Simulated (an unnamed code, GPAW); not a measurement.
# Polarisability and absorbance of two-dimensional WSO (model structure)

A sheet has no bulk dielectric constant, so the results for WSO (model structure) are given per area. The cell was made here by substitution or stacking, whether or not such a phase is known. The cell is first relaxed with the unnamed code.

Main program and level: GPAW 26.7.0; DFT, PBE, plane-wave PAW (GPAW data sets), scalar-relativistic, RPA, optical limit.

**1. The structure**

The cell holds 3 atoms: 1 W, 1 S and 1 O. Cell: a = 2.883 Å, b = 2.883 Å, c = 29.449 Å, α = 90.0°, β = 90.0°, γ = 120.0°. The S of the upper face replaced by O in a single layer of WS2. Vacuum lies along c. The height across the vacuum is the one that the program set for its solve, not the one typed.

**2. Relaxation**

The structure was built or cut out here, so it is relaxed before any spectrum is computed.

This step: DFT, PBE, plane-wave PAW, default files, scalar-relativistic, relaxation (unnamed code).

input.yaml

```yaml
crystal:
  lattice:
    - [2.8831361882, -2.9e-09, 0.0]
    - [-1.4415680916, 2.496869183, 0.0]
    - [0.0, 0.0, 19.11892362]
  atoms:
    - { symbol: W, position: [0.6666666667, 0.3333333333, 0.5] }
    - { symbol: S, position: [0.0, 0.0, 0.42612978] }
    - { symbol: O, position: [0.0, 0.0, 0.57387022] }
  periodic: [true, true, false]
kpoints:
  mp_grid: { grid: [9, 9, 1] }
scf:
  occupations: { method: fermi_dirac, width: 0.05 }
hamiltonian:
  xc: pbe
output:
  forces: true
  stress: true
relax:
  f_tol: 0.02
  max_steps: 50
  cell: {}
```

On the command line:

```bash
$ dft run input.yaml --threads 1 --pin off --max-ram 4096MiB --backend cpu --events-out ev --progress --plain --runs-dir out
```

Numbers of over 12 decimals in the logs are rounded to 6 here.

The log of the run:

```text
Warning: crystal.periodic: the lattice vector that does not repeat stood 0.000° off the slab's normal, 19.119 Å along it as the deck builds it. The run solves the slab on a vector along the normal, 29.449 Å long, with every atom where it was (on the deck's vector they left 16.29 Å outside them, and the widest stretch free of ions among them is 1.41 Å). A fractional position that the run reports is one of the run's ce [...]
crystal.periodic: the lattice vector that does not repeat stood 0.000° off the slab's normal, 19.119 Å along it as the deck builds it. The run solves the slab on a vector along the normal, 29.449 Å long, with every atom where it was (on the deck's vector they left 16.29 Å outside them, and the widest stretch free of ions among them is 1.41 Å). A fractional position that the run reports is one of the run's cell, which [...]
Engine: dft, aarch64-unknown-linux-gnu
Pseudopotentials: kind: paw
Pseudopotential: W, paw, valence charge 14, recommended cutoff 420 eV (normal), W.paw
Pseudopotential: S, paw, valence charge 6, recommended cutoff 420 eV (normal), S.paw
Pseudopotential: O, paw, valence charge 6, recommended cutoff 420 eV (normal), O.paw
Functional definition: PBE
  parameter kappa = 0.804
  parameter beta = 0.066725
  exchange = pbe_x(kappa = kappa, mu = beta*pi^2/3)
  correlation = pbe_c(beta = beta)
Crystal: 3 atoms, lattice volume = 212.000 Å³
Basis set: ecut = 420 eV, 4143 PW (Γ), exchange–correlation on 40×40×400 points (8 copies of the dense FFT grid, shifted against one another)
Bands: 17, of which v1, the nominal top of the filled ones, is band 13 counted from 1 (12 counted from 0)
Symmetry: 6 space group operations
Space group: P3m1 (ITA 156), of the structure as read, at distance tolerance 6.0e-5 Å
k-points: 12 of 81 (time reversal used)
Non-local potential: W, projectors of the file, l = 0: 3, l = 1: 2, l = 2: 2, l = 3: 1
Non-local potential: S, projectors of the file, l = 0: 2, l = 1: 2, l = 2: 2
Non-local potential: O, projectors of the file, l = 0: 2, l = 1: 2, l = 2: 1
PAW form: soft (Blöchl's): semilocal exchange-correlation on the pseudo side does not see the compensation charge
PAW one-centre angular grid: W, 590 points (default); XC on 64 Gauss nodes
PAW one-centre angular grid: S, 110 points (default); XC on 64 Gauss nodes
PAW one-centre angular grid: O, 110 points (default); XC on 64 Gauss nodes
Initial density: superposition of atomic densities (neutral atoms: chi_scale 0, normalization atom), corrected by the library's trained network
Initial wavefunctions: pseudopotential atomic-orbital guess
Functional: x = pbe(κ = 0.804, μ = 0.219515), c = pbe(β = 0.066725)
SCF iter   1: F=—  HF=-11854.263300 eV  |F-HF|=—  |Δ(HF+E_count)|=         —  Δρ=1.21e-2  dr2=1.42e0  ethr=1.77e-3  ⟨swp⟩=15.5  Hψ=2274  notcnv=0
preconditioner: auto → Resta (q_TF=auto, 1.923 Å⁻¹)  ε∞=2.1  [insulator: Δε(μ)=2.101 eV  Ē_g=10.314 eV  σ=0.050 eV  W_gap=1.00  n_scr=18 (ndim 8)  ℏωp=10.8 eV  f_vac=0.789  D(μ)=0.00/eV (n_scr^D=0)  ε∞_Penn≈2.1  vacuum switching on, ρ_ref=7.7e-3 e/Å³]
SCF iter   2: F=—  HF=-11854.650104 eV  |F-HF|=—  |Δ(HF+E_count)|=   3.87e-1  Δρ=2.63e-2  dr2=4.82e0  ethr=1.77e-3  ⟨swp⟩=5.9  Hψ=755  notcnv=0  recentre
SCF iter   3: F=—  HF=-11854.138507 eV  |F-HF|=—  |Δ(HF+E_count)|=   5.12e-1  Δρ=2.89e-3  dr2=9.95e-3  ethr=1.77e-3  ⟨swp⟩=4.8  Hψ=582  notcnv=0
SCF iter   4: F=—  HF=-11854.145041 eV  |F-HF|=—  |Δ(HF+E_count)|=   6.53e-3  Δρ=2.67e-3  dr2=3.33e-2  ethr=3.83e-5  ⟨swp⟩=3.9  Hψ=704  notcnv=0
SCF iter   5: F=—  HF=-11854.141264 eV  |F-HF|=—  |Δ(HF+E_count)|=   3.78e-3  Δρ=5.75e-4  dr2=4.05e-3  ethr=3.83e-5  ⟨swp⟩=3.5  Hψ=420  notcnv=0
SCF iter   6: F=—  HF=-11854.141008 eV  |F-HF|=—  |Δ(HF+E_count)|=   2.56e-4  Δρ=2.45e-4  dr2=2.80e-4  ethr=1.56e-5  ⟨swp⟩=2.5  Hψ=314  notcnv=0
SCF iter   7: F=—  HF=-11854.140997 eV  |F-HF|=—  |Δ(HF+E_count)|=   1.08e-5  Δρ=7.56e-5  dr2=2.67e-5  ethr=1.08e-6  ⟨swp⟩=3.5  Hψ=477  notcnv=0
SCF iter   8: F=—  HF=-11854.140933 eV  |F-HF|=—  |Δ(HF+E_count)|=   6.38e-5  Δρ=8.38e-6  dr2=4.29e-7  ethr=1.03e-7  ⟨swp⟩=3.1  Hψ=416  notcnv=0
SCF iter   9: F=-11854.140933 eV  HF=-11854.140933 eV  |F-HF|=1.95e-8  |Δ(HF+E_count)|=   7.41e-8  Δρ=3.57e-6  dr2=4.41e-8  ethr=3.85e-10  ⟨swp⟩=9.4  Hψ=1252  notcnv=0
SCF 1 converged in 9 iterations: F = -11854.140933 eV  dr2 = 4.41e-8
  greatest PAW one-centre occupation: 0.999 electrons in one spin orbital (limit 2), on the W atom at site 0 (counted from 0), in its partial waves of l = 0
relax step   1: F+E_penalty+E_count = -11854.14093322 eV  Δ(F+E_penalty+E_count) = +0.000e0 eV  max|allowed force component| = 1.122e1 eV/Å  Δτ_max = 0.0000 Å  P = +20.159 N/m  Ω = 212.000 Å³  fix = [c, alpha, beta]  reactions: c +0.000 N/m  (9 SCF iters, dr2 threshold 1.00e-7 eV, accepted)
Crystal: 3 atoms, lattice volume = 233.201 Å³
Basis set: ecut = 420 eV, 4479 PW (Γ), exchange–correlation on 40×40×400 points (8 copies of the dense FFT grid, shifted against one another)
Initial density: handed on by an earlier stage of this run
Initial wavefunctions: those handed on with the density
iter 1 solved again at ethr=2.04e-3 eV; its pass at ethr=3.10e-3 eV (dr2=5.29e-1 eV) is discarded
SCF iter   1: F=—  HF=-11855.733003 eV  |F-HF|=—  |Δ(HF+E_count)|=         —  Δρ=1.65e-2  dr2=5.29e-1  ethr=2.04e-3  ⟨swp⟩=1.1  Hψ=2299  notcnv=0
preconditioner: auto → none  [insulator: Δε(μ)=1.244 eV  Ē_g=10.255 eV  σ=0.050 eV  W_gap=1.00  n_scr=16 (ndim 8)  ℏωp=10.3 eV  f_vac=0.789  D(μ)=0.00/eV (n_scr^D=0)  ε∞_Penn≈2.0]
SCF iter   2: F=—  HF=-11855.698125 eV  |F-HF|=—  |Δ(HF+E_count)|=   3.49e-2  Δρ=1.13e-2  dr2=7.09e-1  ethr=2.03e-3  ⟨swp⟩=4.1  Hψ=517  notcnv=0
SCF iter   3: F=—  HF=-11855.642568 eV  |F-HF|=—  |Δ(HF+E_count)|=   5.56e-2  Δρ=5.43e-3  dr2=4.70e-1  ethr=2.03e-3  ⟨swp⟩=4.5  Hψ=527  notcnv=0
SCF iter   4: F=—  HF=-11855.599722 eV  |F-HF|=—  |Δ(HF+E_count)|=   4.28e-2  Δρ=3.55e-3  dr2=2.28e-2  ethr=1.81e-3  ⟨swp⟩=2.9  Hψ=323  notcnv=0
SCF iter   5: F=—  HF=-11855.597034 eV  |F-HF|=—  |Δ(HF+E_count)|=   2.69e-3  Δρ=1.97e-3  dr2=3.99e-3  ethr=8.78e-5  ⟨swp⟩=3.2  Hψ=513  notcnv=0
SCF iter   6: F=—  HF=-11855.597828 eV  |F-HF|=—  |Δ(HF+E_count)|=   7.94e-4  Δρ=5.70e-4  dr2=4.29e-4  ethr=1.54e-5  ⟨swp⟩=3.4  Hψ=452  notcnv=0
SCF iter   7: F=—  HF=-11855.597853 eV  |F-HF|=—  |Δ(HF+E_count)|=   2.48e-5  Δρ=1.84e-4  dr2=5.14e-5  ethr=1.65e-6  ⟨swp⟩=3.2  Hψ=388  notcnv=0
SCF iter   8: F=—  HF=-11855.597881 eV  |F-HF|=—  |Δ(HF+E_count)|=   2.84e-5  Δρ=3.92e-5  dr2=2.70e-6  ethr=1.98e-7  ⟨swp⟩=3.3  Hψ=433  notcnv=0
[...]
iter 1 solved again at ethr=1.28e-4 eV; its pass at ethr=3.10e-3 eV (dr2=3.33e-2 eV) is discarded
SCF iter   1: F=—  HF=-11855.675299 eV  |F-HF|=—  |Δ(HF+E_count)|=         —  Δρ=3.90e-3  dr2=3.07e-2  ethr=1.28e-4  ⟨swp⟩=3.8  Hψ=2104  notcnv=0
preconditioner: auto → none  [insulator: Δε(μ)=1.632 eV  Ē_g=10.067 eV  σ=0.050 eV  W_gap=1.00  n_scr=16 (ndim 8)  ℏωp=10.4 eV  f_vac=0.787  D(μ)=0.00/eV (n_scr^D=0)  ε∞_Penn≈2.1]
SCF iter   2: F=—  HF=-11855.668976 eV  |F-HF|=—  |Δ(HF+E_count)|=   6.32e-3  Δρ=1.76e-3  dr2=3.81e-2  ethr=1.18e-4  ⟨swp⟩=3.2  Hψ=448  notcnv=0
SCF iter   3: F=—  HF=-11855.676897 eV  |F-HF|=—  |Δ(HF+E_count)|=   7.92e-3  Δρ=2.58e-3  dr2=1.19e-1  ethr=1.18e-4  ⟨swp⟩=4.3  Hψ=488  notcnv=0  recentre
SCF iter   4: F=—  HF=-11855.665123 eV  |F-HF|=—  |Δ(HF+E_count)|=   1.18e-2  Δρ=7.08e-4  dr2=3.48e-4  ethr=1.18e-4  ⟨swp⟩=3.2  Hψ=426  notcnv=0
SCF iter   5: F=—  HF=-11855.665379 eV  |F-HF|=—  |Δ(HF+E_count)|=   2.55e-4  Δρ=3.68e-4  dr2=6.33e-4  ethr=1.34e-6  ⟨swp⟩=4.4  Hψ=535  notcnv=0
SCF iter   6: F=—  HF=-11855.665292 eV  |F-HF|=—  |Δ(HF+E_count)|=   8.63e-5  Δρ=1.25e-4  dr2=8.14e-5  ethr=1.34e-6  ⟨swp⟩=3.0  Hψ=365  notcnv=0
SCF iter   7: F=—  HF=-11855.665250 eV  |F-HF|=—  |Δ(HF+E_count)|=   4.23e-5  Δρ=5.89e-5  dr2=5.57e-6  ethr=3.13e-7  ⟨swp⟩=3.0  Hψ=362  notcnv=0
SCF iter   8: F=—  HF=-11855.665250 eV  |F-HF|=—  |Δ(HF+E_count)|=   3.20e-7  Δρ=2.07e-5  dr2=1.78e-6  ethr=2.14e-8  ⟨swp⟩=3.8  Hψ=485  notcnv=0
SCF iter   9: F=-11855.665249 eV  HF=-11855.665249 eV  |F-HF|=2.11e-7  |Δ(HF+E_count)|=   2.74e-7  Δρ=6.87e-6  dr2=2.27e-7  ethr=1.15e-9  ⟨swp⟩=6.4  Hψ=1182  notcnv=0
SCF 3 converged in 9 iterations: F = -11855.665249 eV  dr2 = 2.27e-7
relax step   3: F+E_penalty+E_count = -11855.66524913 eV  Δ(F+E_penalty+E_count) = -6.737e-2 eV  max|allowed force component| = 1.706e-1 eV/Å  Δτ_max = 0.0610 Å  P = +0.170 N/m  Ω = 229.257 Å³  energy of the carried Pulay correction = -6.802e-3 eV  fix = [c, alpha, beta]  reactions: c +0.000 N/m  (9 SCF iters, dr2 threshold 3.00e-7 eV, accepted)
[...]
relax step   4: F+E_penalty+E_count = -11855.66582752 eV  Δ(F+E_penalty+E_count) = -5.784e-4 eV  max|allowed force component| = 1.519e-2 eV/Å  Δτ_max = 0.0067 Å  P = -0.160 N/m  Ω = 230.131 Å³  energy of the carried Pulay correction = -7.132e-3 eV  fix = [c, alpha, beta]  reactions: c -0.000 N/m  (8 SCF iters, dr2 threshold 3.00e-7 eV, accepted)
[...]
relax step   5: F+E_penalty+E_count = -11855.66593572 eV  Δ(F+E_penalty+E_count) = -1.082e-4 eV  max|allowed force component| = 7.073e-3 eV/Å  Δτ_max = 0.0001 Å  P = -0.039 N/m  Ω = 229.948 Å³  energy of the carried Pulay correction = -7.063e-3 eV  fix = [c, alpha, beta]  reactions: c -0.000 N/m  (6 SCF iters, dr2 threshold 3.87e-8 eV, accepted)
[...]
relax step   6: F+E_penalty+E_count = -11855.67708472 eV  Δ(F+E_penalty+E_count) = -1.115e-2 eV  max|allowed force component| = 7.466e-3 eV/Å  Δτ_max = 0.0000 Å  P = +0.212 N/m  Ω = 229.948 Å³  fix = [c, alpha, beta]  reactions: c +0.000 N/m  stress off target by 2.12e-1 N/m on what of the cell is left free  SCF on the basis re-selected at this cell (its energy is not comparable with the rows above)  (11 SCF iters)
[...]
relax step   7: F+E_penalty+E_count = -11855.67704011 eV  Δ(F+E_penalty+E_count) = +4.461e-5 eV  max|allowed force component| = 3.711e-4 eV/Å  Δτ_max = 0.0010 Å  P = +0.013 N/m  Ω = 230.331 Å³  energy of the carried Pulay correction = -1.408e-4 eV  fix = [c, alpha, beta]  reactions: c +0.000 N/m  (6 SCF iters, dr2 threshold 6.85e-8 eV, accepted)
iter 1 solved again at ethr=3.21e-7 eV; its pass at ethr=3.10e-3 eV (dr2=8.36e-5 eV) is discarded
SCF iter   1: F=—  HF=-11855.677179 eV  |F-HF|=—  |Δ(HF+E_count)|=         —  Δρ=1.11e-5  dr2=3.86e-8  ethr=3.21e-7  ⟨swp⟩=6.6  Hψ=3164  notcnv=0
eigensolver tolerance schedule: the retry pair's looser diagonalisation over-reported the residual by 2164.93 of it (diagonalisation noise at 0.29 of the residual, at the tolerance the schedule requests for it); recorded, not acted on — ethr = c·dr2/N_el stays at c = 1.0e-1
SCF iter   2: F=—  HF=-11855.677194 eV  |F-HF|=—  |Δ(HF+E_count)|=   1.53e-5  Δρ=6.48e-6  dr2=2.01e-7  ethr=1.48e-10  ⟨swp⟩=6.1  Hψ=773  notcnv=0
SCF iter   3: F=—  HF=-11855.677202 eV  |F-HF|=—  |Δ(HF+E_count)|=   8.20e-6  Δρ=5.28e-6  dr2=1.51e-7  ethr=1.48e-10  ⟨swp⟩=4.3  Hψ=459  notcnv=0
SCF iter   4: F=—  HF=-11855.677214 eV  |F-HF|=—  |Δ(HF+E_count)|=   1.21e-5  Δρ=3.18e-6  dr2=2.01e-8  ethr=1.48e-10  ⟨swp⟩=2.8  Hψ=292  notcnv=0
SCF iter   5: F=—  HF=-11855.677222 eV  |F-HF|=—  |Δ(HF+E_count)|=   8.12e-6  Δρ=1.16e-6  dr2=1.19e-9  ethr=7.71e-11  ⟨swp⟩=3.4  Hψ=341  notcnv=0
SCF iter   6: F=—  HF=-11855.677225 eV  |F-HF|=—  |Δ(HF+E_count)|=   3.06e-6  Δρ=4.17e-7  dr2=5.96e-11  ethr=4.58e-12  ⟨swp⟩=4.0  Hψ=472  notcnv=0
SCF iter   7: F=-11855.677226 eV  HF=-11855.677226 eV  |F-HF|=8.59e-8  |Δ(HF+E_count)|=   8.89e-7  Δρ=7.86e-8  dr2=5.04e-12  ethr=1.00e-12  ⟨swp⟩=12.8  Hψ=1609  notcnv=0
SCF 8 converged in 7 iterations: F = -11855.677226 eV  dr2 = 5.04e-12
relax step   8: F+E_penalty+E_count = -11855.67722641 eV  Δ(F+E_penalty+E_count) = -1.863e-4 eV  max|allowed force component| = 3.770e-4 eV/Å  Δτ_max = 0.0000 Å  P = +0.014 N/m  Ω = 230.331 Å³  fix = [c, alpha, beta]  reactions: c +0.000 N/m  stress off target by 1.45e-2 N/m on what of the cell is left free  SCF on the basis re-selected at this cell (its energy is not comparable with the rows above)  (7 SCF iters)
basis re-selected at this cell: Δ(F+E_penalty+E_count) = -1.863e-4 eV, ΔP = +0.001 N/m vs the last step (what re-selecting the basis moved, of the pressure what is left beyond the Pulay correction that the steps carried, after the strain that the cell walked since its last selection, with what the two solves' SCF thresholds leave and, on support functions, any second-order correction that the steps lacked; it is no m [...]
SCF converged after 7 iterations
Free energy (F): -11855.677226 eV
Harris-Foulkes:  -11855.677226 eV  (|F-HF|=8.59e-8)
Internal energy: -11855.677226 eV  (E = F + TS)
E sigma→0 (E₀):  -11855.677226 eV
Entropy (-TS):   -0.000000 eV (-0.000 meV/atom)
Fermi energy:    -4.855385 eV
--- Per-component energies (eV) ---
  E_band       = -656.009679
  E_kinetic    = 732.638653
  E_local      = -49149.575621  (includes V_loc(G=0)·N_el)
  E_nonlocal   = 76.056193
  E_hartree    = 24135.260169
  E_xc         = -438.077481
  E_vxc        = -420.692929  (∫ρ·V_xc dr)
  E_paw        = -9320.191406  (= ΣΔE_a)
  E_vpaw       = -164.958733  (= ΣTr[D̂ρ^β])
  E_aug_tail   = 0.002361  (compensation charges beyond the density's cutoff)
  E_ewald      = 22108.209905
  E_smearing   = -0.000000  (= −TS)
  E_closure    = 0.000000  (closes the sum)
  Σ components = -11855.677226   (vs F -11855.677226, Δ=0.00e0)
--- Forces (eV/Å), atoms counted from 1 ---
  atom   1  W      0.00000000     0.00000000     0.00029535
  atom   2  S      0.00000000    -0.00000000     0.00008208
  atom   3  O      0.00000000     0.00000000    -0.00037682
  max |Σ_I F_I| component: 6.12e-7 eV/Å
--- 2D stress c σ (N/m, compression-positive) ---
        0.014482       0.000000      -0.000000
        0.000000       0.014482      -0.000000
       -0.000000      -0.000000       0.000000
  P = ½ c Tr σ = 0.0145 N/m
--- Relaxed structure (6 steps of the walk, 6 accepted, 2 SCFs on fresh bases) ---
  F+E_penalty+E_count = -11855.67722641 eV   max|allowed force component| = 3.770e-4 eV/Å   (the final SCF, on the basis selected at the relaxed cell)
  cell:  # Å, volume = 230.3308 Å³
    - [3.005200, -3.0158731773013203e-9, 0]
    - [-1.502600, 2.602580, 0]
    - [0, 0, 29.449276]
  atoms:
    - { symbol: W, position: [0.666667, 0.333333, 0.329917] }
    - { symbol: S, position: [-5.2248333807791916e-17, -3.7856553859332884e-17, 0.274404] }
    - { symbol: O, position: [-5.255690962892624e-17, -3.8165129680824783e-17, 0.369503] }
```

The job ended after 36 s (1 thread of Arm Neoverse V2, shared host; peak memory 0.4 GiB).

With the open boundary the program solves in a cell lengthened to 29.4 Å along the normal; volumes below are of that cell.

The steps of the relaxation:

```csv
step,energy less that of the first step (eV),largest force component (eV/Å),volume (Å³)
1,0.0000,11.2242,212.00
2,-1.4569,1.6179,233.20
3,-1.5243,0.1706,229.26
4,-1.5249,0.0152,230.13
5,-1.5250,0.0071,229.95
6*,-1.5362,0.0075,229.95
7,-1.5361,0.0004,230.33
8*,-1.5363,0.0004,230.33
```

Relaxation steps marked * repeat the geometry before them on a plane-wave basis chosen anew for their cell, so energy and pressure can jump there.

The run keeps the 6 symmetry operations that it works with, so distortions that break them were not tested.

```csv
cell as run,before,after,change
a (Å),2.883,3.005,+4.2 %
b (Å),2.883,3.005,+4.2 %
```

The atoms that moved most (Å, along periodic axes as changes of fractional coordinates times the final cell, across vacuum about the mean position):

```csv
atom,dx,dy,dz,length
W1,0.000,0.000,0.156,0.156
O3,0.000,0.000,-0.090,0.090
S2,0.000,0.000,-0.066,0.066
```

Final coordinates:

```cif
data_structure
_symmetry_space_group_name_H-M 'P 1'
_symmetry_Int_Tables_number 1
_cell_length_a 3.0052
_cell_length_b 3.0052
_cell_length_c 29.4493
_cell_angle_alpha 90.000
_cell_angle_beta 90.000
_cell_angle_gamma 120.000
_cell_volume 230.33
loop_
_atom_site_label
_atom_site_type_symbol
_atom_site_fract_x
_atom_site_fract_y
_atom_site_fract_z
_atom_site_occupancy
W1 W 0.66667 0.33333 0.32992 1
S2 S 0.00000 0.00000 0.27440 1
O3 O 0.00000 0.00000 0.36950 1
```

The relaxation ends with a largest force component of 3.8e-4 eV/Å.

(Continued in part 2 of 2.)

[Machine, clock and banner lines and Python warnings are left out of the logs.]

[Logs are printed without paths, hosts, clocks, repeated set-up lines and the standing remarks that a program may print on its own settings, such as how far it seeks lower states.]

[Hosts, paths, dates, database ids (printed as entryN), source tags and the programs' standing remarks are cut or masked in the printed files.]
